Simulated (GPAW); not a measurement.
**RbBr (Fm-3m): dielectric function**

Wanted: the dielectric function of RbBr (Fm-3m), with cost.

Calculated with GPAW 26.7.0; PBE and many-body steps on it, plane waves.

The database entry behind the starting cell differs from later determinations by our own check (about 0.5 % short), so it need not match the best structure at ambient conditions.

## Step 1: Starting point

Symmetry: Fm-3m, No. 225, cubic system. The conventional cell has a = 6.854 Å, b = 6.854 Å, c = 6.854 Å, α = 90.00°, β = 90.00°, γ = 90.00°. Rb has 6 Br at 3.43 Å nearest. Nearest to Br lie 6 Rb at 3.43 Å. Farther neighbours and most contacts between anions are not listed.

Structure file:

```cif
data_structure
_symmetry_space_group_name_H-M 'Fm-3m'
_symmetry_Int_Tables_number 225
_cell_length_a 6.8540
_cell_length_b 6.8540
_cell_length_c 6.8540
_cell_angle_alpha 90.000
_cell_angle_beta 90.000
_cell_angle_gamma 90.000
_cell_volume 321.98
loop_
_atom_site_label
_atom_site_type_symbol
_atom_site_symmetry_multiplicity
_atom_site_Wyckoff_symbol
_atom_site_fract_x
_atom_site_fract_y
_atom_site_fract_z
_atom_site_occupancy
Rb1 Rb 4 a 0.00000 0.00000 0.00000 1
Br1 Br 4 b 0.50000 0.00000 0.00000 1
```

The cell and positions come from the Crystallography Open Database and are kept as given unless a step says otherwise.

## Step 2: Empty states on the mesh, 6×6×6 mesh, 107 bands

This step: GPAW 26.7.0; DFT, PBE, plane waves, PAW.

The sums over transitions need many empty states on a uniform mesh; this step solves for them.

run.py reads:

```python
import json
import numpy as np
from gpaw.mpi import world
from gpaw import GPAW

calc = GPAW('gs.gpw').fixed_density(kpts={'size': (6, 6, 6), 'gamma': True},
    nbands=124,
    convergence={'bands': 107},
    txt='nscf.txt')
calc.write('full.gpw', mode='all')
res = {}
kpts = calc.get_ibz_k_points()
res['kpts'] = kpts
res['eigenvalues'] = [calc.get_eigenvalues(kpt=k) for k in range(len(kpts))]
res['n_electrons'] = calc.get_number_of_electrons()

if world.rank == 0:
    with open('result.json', 'w') as f:
        json.dump(res, f, default=lambda x: x.tolist())
```

On the command line:

```bash
mpirun -n 4 gpaw python run.py
```

Numbers of over 12 decimals in the logs are rounded to 6 here.

The log of the run:

```text
Diagonalizing LCAO Hamiltonian
Converting LCAO to pw mode
convergence criteria:
- Maximum integral of absolute [eigenst]ate change: 4e-08 eV^2 / valence electron
maximum number of iterations: 100

SCF iterations
|iter     |     time |      energy | eigst |  dens |
|iter:   1|  |             | +4.27 |       |
|iter:   2|  |             | +3.08 |       |
|iter:   3|  |             | +1.96 |       |
[...]
|iter:  12|  |             | -6.88 |       |
|iter:  13|  |             | -7.36 |       |
|iter:  14|  |             | -7.83c|       |
SCF steps: 14
  __  _  _
 | _ |_)|_||  |
 |__||  | ||/\| - 26.7.0

Input parameters:
  mode=PW(ecut=450.000000),
  convergence={'bands': 107},
  gpts=array([24, 24, 24]),
  kpts=MonkhorstPack(size=(6, 6, 6), gamma=True),
  maxiter=100,
  nbands=124,
  occupations=Occupations(name='fermi-dirac', width=0.001, fixmagmom=False),
  parallel={},
  xc=XC(name='PBE')
# Writing to full.gpw (mode='all')
  [... matrices ...]

timing:  # [seconds]
  Total: 0.039  # ━━━━━━━━━━━━━━━━━━━━━━━━━━━━━━━━━━━━━━━━━━━━━━━━━━━━━━━━━━━
```

Elapsed: 21 s, on 4 MPI ranks of Arm Neoverse V2, shared host; peak memory 0.74 GiB; 84 s of CPU time.

This step gave:

```yaml
gap: 4.368 eV
k_of_the_valence_top: 0, 0, 0
k_of_the_conduction_bottom: 0, 0, 0
least_direct_gap: 4.368 eV
k_points_computed: 16
lowest_point_of_the_top_converged_band_above_the_valence_top: 61.4677 eV
```

On this mesh the gap is 4.368 eV.

## Step 3: RPA response

The response function is computed on a frequency grid, with local fields up to the given cutoff.

This step: linear response, RPA, on PBE, plane waves, PAW.

run.py reads:

```python
import json
import numpy as np
from gpaw.mpi import world
from gpaw.response.df import DielectricFunction

df = DielectricFunction('full.gpw',
    ecut=50,
    nbands=107,
    eta=0.2,
    frequencies={'type': 'nonlinear', 'domega0': 0.05, 'omega2': 10.0},
    intraband=False,
    txt='df.txt')
res = {'optical': {}, 'eels': []}
for d in 'x':
    y0, y = df.get_dielectric_function(direction=d, xc='RPA', filename=None)
    res['optical'][d] = [y0.real, y0.imag, y.real, y.imag]
res['w'] = df.get_frequencies()
for q_c in [[0.1666666667, 0, 0], [0.5, 0, 0], [0.8333333333, 0, 0], [1.1666666667, 0, 0]]:
    res['eels'].append(df.get_eels_spectrum(q_c=q_c, xc='RPA', filename=None))

if world.rank == 0:
    with open('result.json', 'w') as f:
        json.dump(res, f, default=lambda x: x.tolist())
```

On the command line:

```bash
mpirun -n 4 gpaw python run.py
```

The log of the run:

```text
Using integrator: PointIntegrator
NonLinearFrequencyDescriptor(from 0.000 to 90.317 eV, 382 points)
Nonperiodic BCs:  [False False False]
Using integrator: PointIntegrator
NonLinearFrequencyDescriptor(from 0.000 to 90.317 eV, 382 points)
Nonperiodic BCs:  [False False False]

Calculating chi0 body with:
    Ground state adapter containing:
    Number of spins: 1
    Number of kpoints: 216
    Number of irreducible kpoints: 16
    Number of completely occupied states: 8
    Number of partially occupied states: 8
    Occupied states memory: 1.6875 M / cpu

    Linear response parametrization:
    q_c: [0.0, 0.0, 0.0]
    Number of frequency points: 382
    Planewave cutoff: 50.0
    Number of bands: 107
    Number of planewaves: 59
    Broadening (eta): 0.2
    comm.size: 4
    kncomm.size: 4
    blockcomm.size: 1

    Memory estimate of potentially large arrays:
        chi0_wGG: 20.290253 M / cpu
Integrating chi0 body.

Symmetries of q_c:
    Direct symmetries (Uq -> q): 48
    Indirect symmetries (TUq -> q): 0
In total 48 allowed symmetries.

  [... matrices ...]
16 groups of equivalent kpoints. 92.592593% reduction.

Integral kind: spectral function

Calculating chi0 optical extensions with:
    Ground state adapter containing:
    Number of spins: 1
    Number of kpoints: 216
    Number of irreducible kpoints: 16
    Number of completely occupied states: 8
    Number of partially occupied states: 8
    Occupied states memory: 1.6875 M / cpu

    Linear response parametrization:
    Number of frequency points: 382
    Planewave cutoff: 50.0
    Number of bands: 107
    Number of planewaves: 59
    Broadening (eta): 0.2
Integrating chi0 head and wings.

Symmetries of q_c:
    Direct symmetries (Uq -> q): 48
    Indirect symmetries (TUq -> q): 0
In total 48 allowed symmetries.

  [... matrices ...]
16 groups of equivalent kpoints. 92.592593% reduction.

Integral kind: spectral function wings

Calculating chi0 body with:
    Ground state adapter containing:
    Number of spins: 1
    Number of kpoints: 216
    Number of irreducible kpoints: 16
    Number of completely occupied states: 8
    Number of partially occupied states: 8
    Occupied states memory: 1.6875 M / cpu

    Linear response parametrization:
    q_c: [0.1666666667, 0.0, 0.0]
    Number of frequency points: 382
    Planewave cutoff: 50.0
    Number of bands: 107
    Number of planewaves: 62
    Broadening (eta): 0.2
    comm.size: 4
    kncomm.size: 4
    blockcomm.size: 1

    Memory estimate of potentially large arrays:
        chi0_wGG: 22.406128 M / cpu
Integrating chi0 body.

Symmetries of q_c:
    Direct symmetries (Uq -> q): 6
    Indirect symmetries (TUq -> q): 0
In total 6 allowed symmetries.

  [... matrices ...]
56 groups of equivalent kpoints. 74.074074% reduction.

Integral kind: spectral function

[... 3 further calls ...]
```

Run time: 14 s. Hardware: 4 MPI ranks; peak memory 1.2 GiB.

This step gave:

- ε at zero frequency: 2.356
- the same without local fields: 2.816

The static value is 2.36.

The ε₂ has structure finer than the step of the table below, so its rows give means over 2 eV, whole bins alone (the curve runs from 0 to 39.8 eV). Peaks (eV: height): xx, no local fields 7.2: 3.71, 9.0: 4.14, 14.6: 2.10, 17.4: 2.15; xx, local fields 5.2: 0.904, 7.2: 2.66, 9.2: 2.53, 15.6: 1.40, 21.2: 1.05.

RPA, broadening 0.2 eV. ε₂ against photon energy; means over each step:

```
photon energy (eV)  xx, no local fields  xx, local fields
                 2               0.0256            0.0182
                 4                0.209             0.164
                 6                 1.81              1.18
                 8                 2.70              1.72
                10                 2.45              2.08
                12                0.957             0.854
                14                 1.35             0.554
                16                 1.40              1.17
                18                 1.68             0.910
                20                 1.11             0.734
                22                0.441             0.684
                24                0.295             0.542
                26                0.229             0.372
                28                0.183             0.330
                30                0.116             0.316
                32               0.0836             0.234
                34               0.0551             0.175
                36               0.0525             0.145
                38               0.0376             0.130
```

The loss function, xx has structure finer than the step of the table below, so its rows give means over 1 eV, whole bins alone (the curve runs from 0 to 39.8 eV). Peaks (eV: height): 11.0: 0.832, 11.8: 0.833, 13.0: 0.693, 18.8: 0.774, 21.8: 1.16, 24.0: 0.898, 30.4: 0.630.

Optical limit, local fields. Table of loss function, xx by energy loss; means over each step:

```
energy loss (eV)  loss function, xx
               1            0.00132
               2            0.00291
               3            0.00537
               4             0.0152
               5             0.0560
               6             0.0955
               7              0.180
               8              0.291
               9              0.215
              10              0.371
              11              0.691
              12              0.662
              13              0.535
              14              0.230
              15              0.285
              16              0.496
              17              0.580
              18              0.576
              19              0.693
              20              0.603
              21              0.625
              22              0.954
              23              0.698
              24              0.808
              25              0.823
              26              0.672
              27              0.589
              28              0.552
              29              0.531
              30              0.588
              31              0.511
              32              0.410
              33              0.448
              34              0.320
              35              0.281
              36              0.235
              37              0.259
              38              0.222
              39              0.188
```

The -Im 1/eps(q) has structure finer than the step of the table below, so its rows give means over 2 eV, whole bins alone (the curve runs from 0 to 39.8 eV). Peaks (eV: height): q = 0.265 1/A 11.8: 0.830, 18.8: 0.768, 21.8: 1.15, 24.0: 0.886; q = 0.794 1/A 18.8: 0.701, 21.8: 0.950, 24.8: 0.765, 27.0: 0.648; q = 1.323 1/A 21.8: 0.690, 24.8: 0.637, 27.0: 0.583, 28.6: 0.548; q = 1.852 1/A 24.8: 0.388, 27.0: 0.417, 28.4: 0.417, 32.6: 0.417.

RPA, local fields; q along the first reciprocal vector. -Im 1/eps(q) against energy loss; means over each step:

```
energy loss (eV)  q = 0.265 1/A  q = 0.794 1/A  q = 1.323 1/A  q = 1.852 1/A
               2        0.00280        0.00189        0.00107         5.8e-4
               4         0.0149        0.00553        0.00295        0.00160
               6         0.0934         0.0457         0.0195         0.0116
               8          0.237          0.169         0.0835         0.0420
              10          0.397          0.272          0.136         0.0706
              12          0.640          0.442          0.219         0.0820
              14          0.304          0.300          0.182         0.0908
              16          0.488          0.524          0.339          0.141
              18          0.625          0.603          0.410          0.183
              20          0.618          0.572          0.421          0.248
              22          0.817          0.729          0.582          0.315
              24          0.767          0.681          0.560          0.334
              26          0.676          0.606          0.524          0.354
              28          0.551          0.531          0.501          0.371
              30          0.563          0.548          0.504          0.374
              32          0.432          0.441          0.450          0.382
              34          0.336          0.345          0.387          0.372
              36          0.246          0.271          0.322          0.334
              38          0.218          0.228          0.277          0.315
```

## Step 4: ALDA response

This step: linear response, ALDA, on PBE, plane waves, PAW.

Edit run.py of step 3 so:

```diff
@@ -14,7 +14,7 @@
 for d in 'x':
-    y0, y = df.get_dielectric_function(direction=d, xc='RPA', filename=None)
+    y0, y = df.get_dielectric_function(direction=d, xc='ALDA', filename=None)
     res['optical'][d] = [y0.real, y0.imag, y.real, y.imag]
 res['w'] = df.get_frequencies()
-for q_c in [[0.1666666667, 0, 0], [0.5, 0, 0], [0.8333333333, 0, 0], [1.1666666667, 0, 0]]:
-    res['eels'].append(df.get_eels_spectrum(q_c=q_c, xc='RPA', filename=None))
+for q_c in [[0.8333333333, 0, 0]]:
+    res['eels'].append(df.get_eels_spectrum(q_c=q_c, xc='ALDA', filename=None))
```

On the command line:

```bash
mpirun -n 4 gpaw python run.py
```

The log of the run:

```text
Using integrator: PointIntegrator
NonLinearFrequencyDescriptor(from 0.000 to 90.317 eV, 382 points)
Nonperiodic BCs:  [False False False]
Using integrator: PointIntegrator
NonLinearFrequencyDescriptor(from 0.000 to 90.317 eV, 382 points)
Nonperiodic BCs:  [False False False]

Calculating chi0 body with:
    Ground state adapter containing:
    Number of spins: 1
    Number of kpoints: 216
    Number of irreducible kpoints: 16
    Number of completely occupied states: 8
    Number of partially occupied states: 8
    Occupied states memory: 1.6875 M / cpu

    Linear response parametrization:
    q_c: [0.0, 0.0, 0.0]
    Number of frequency points: 382
    Planewave cutoff: 50.0
    Number of bands: 107
    Number of planewaves: 59
    Broadening (eta): 0.2
    comm.size: 4
    kncomm.size: 4
    blockcomm.size: 1

    Memory estimate of potentially large arrays:
        chi0_wGG: 20.290253 M / cpu
Integrating chi0 body.

Symmetries of q_c:
    Direct symmetries (Uq -> q): 48
    Indirect symmetries (TUq -> q): 0
In total 48 allowed symmetries.

  [... matrices ...]
16 groups of equivalent kpoints. 92.592593% reduction.

Integral kind: spectral function

Calculating chi0 optical extensions with:
    Ground state adapter containing:
    Number of spins: 1
    Number of kpoints: 216
    Number of irreducible kpoints: 16
    Number of completely occupied states: 8
    Number of partially occupied states: 8
    Occupied states memory: 1.6875 M / cpu

    Linear response parametrization:
    Number of frequency points: 382
    Planewave cutoff: 50.0
    Number of bands: 107
    Number of planewaves: 59
    Broadening (eta): 0.2
Integrating chi0 head and wings.

Symmetries of q_c:
    Direct symmetries (Uq -> q): 48
    Indirect symmetries (TUq -> q): 0
[...]
(0,0)   1.00000000  0.99999733  yes
      (1,-1)  0.00000000  0.00000000  yes
      (1,0)   0.00000000  0.00000000  yes
[...]
In total: 1.000000 of the surface norm square is covered on average
      In total: 1.000000 of the surface norm square could be covered on average

    RSHE of atom 1
      (l,m)   max weight  avg weight  included
[...]
In total: 1.000000 of the surface norm square is covered on average
      In total: 1.000000 of the surface norm square could be covered on average

  [... matrices ...]

Calculating chi0 body with:
    Ground state adapter containing:
    Number of spins: 1
    Number of kpoints: 216
    Number of irreducible kpoints: 16
    Number of completely occupied states: 8
    Number of partially occupied states: 8
    Occupied states memory: 1.6875 M / cpu

    Linear response parametrization:
    q_c: [0.8333333333, 0.0, 0.0]
    Number of frequency points: 382
    Planewave cutoff: 50.0
    Number of bands: 107
    Number of planewaves: 62
    Broadening (eta): 0.2
    comm.size: 4
    kncomm.size: 4
    blockcomm.size: 1

    Memory estimate of potentially large arrays:
        chi0_wGG: 22.406128 M / cpu
Integrating chi0 body.

Symmetries of q_c:
    Direct symmetries (Uq -> q): 6
    Indirect symmetries (TUq -> q): 0
In total 6 allowed symmetries.

  [... matrices ...]
56 groups of equivalent kpoints. 74.074074% reduction.

Integral kind: spectral function

Calculating ALDA kernel
Calculating f(G)
    Calculating PAW corrections

    RSHE of atom 0
      (l,m)   max weight  avg weight  included
[...]
[... further lines of this kind ...]
      In total: 1.000000 of the surface norm square is covered on average
      In total: 1.000000 of the surface norm square could be covered on average

    RSHE of atom 1
      (l,m)   max weight  avg weight  included
[...]
(4,-2)  0.00000000  0.00000000  yes
      (4,-1)  0.00000000  0.00000000  yes
      In total: 1.000000 of the surface norm square is covered on average
      In total: 1.000000 of the surface norm square could be covered on average
```

Elapsed: 8.2 s, on 4 MPI ranks; peak memory 1.2 GiB; 32 s of CPU time.

Numbers from this step:

```
ε at zero frequency           : 2.527
the same without local fields : 2.816
```

The static value is 2.53.

The ε₂ has structure finer than the step of the table below, so its rows give means over 1 eV, whole bins alone (the curve runs from 0 to 39.8 eV). Peaks (eV: height): xx, no local fields 7.2: 3.71, 9.0: 4.14, 14.6: 2.10, 17.4: 2.15; xx, local fields 5.2: 1.21, 6.2: 2.40, 7.0: 2.96, 9.2: 3.08, 15.2: 1.76, 21.2: 1.20.

ALDA, broadening 0.2 eV. Table of ε₂ by photon energy; means over each step:

```
photon energy (eV)  xx, no local fields  xx, local fields
                 1               0.0106           0.00924
                 2               0.0244            0.0216
                 3               0.0494            0.0451
                 4                0.160             0.163
                 5                0.693             0.762
                 6                 1.77              1.68
                 7                 3.09              2.47
                 8                 2.21              1.48
                 9                 3.35              2.29
                10                 2.46              2.28
                11                 1.09              1.09
                12                0.936             0.750
                13                0.781             0.618
                14                 1.35             0.650
                15                 1.92              1.46
                16                 1.33              1.23
                17                 1.54             0.878
                18                 1.83             0.988
                19                 1.27             0.826
                20                 1.09             0.888
                21                0.720              1.00
                22                0.392             0.607
                23                0.417             0.602
                24                0.279             0.539
                25                0.221             0.427
                26                0.228             0.312
                27                0.230             0.347
                28                0.184             0.356
                29                0.155             0.317
                30                0.113             0.290
                31               0.0864             0.208
                32               0.0879             0.198
                33               0.0661             0.183
                34               0.0535             0.126
                35               0.0498             0.123
                36               0.0554             0.116
                37               0.0498             0.120
                38               0.0369            0.0932
                39               0.0324            0.0774
```

(Part 1 of 2 ends here.)

[Paths, hosts, dates, memory and timing lines, banners, echoed tables and standing remarks are left out of the program output.]

[Logs are printed without paths, hosts, clocks, repeated set-up lines and the standing remarks that a program may print on its own settings, such as how far it seeks lower states.]

[Runs of the session that timed out or met a known fault of the program may be left out.]

[Hosts, paths, dates, database ids (printed as entryN), source tags and the programs' standing remarks are cut or masked in the printed files.]
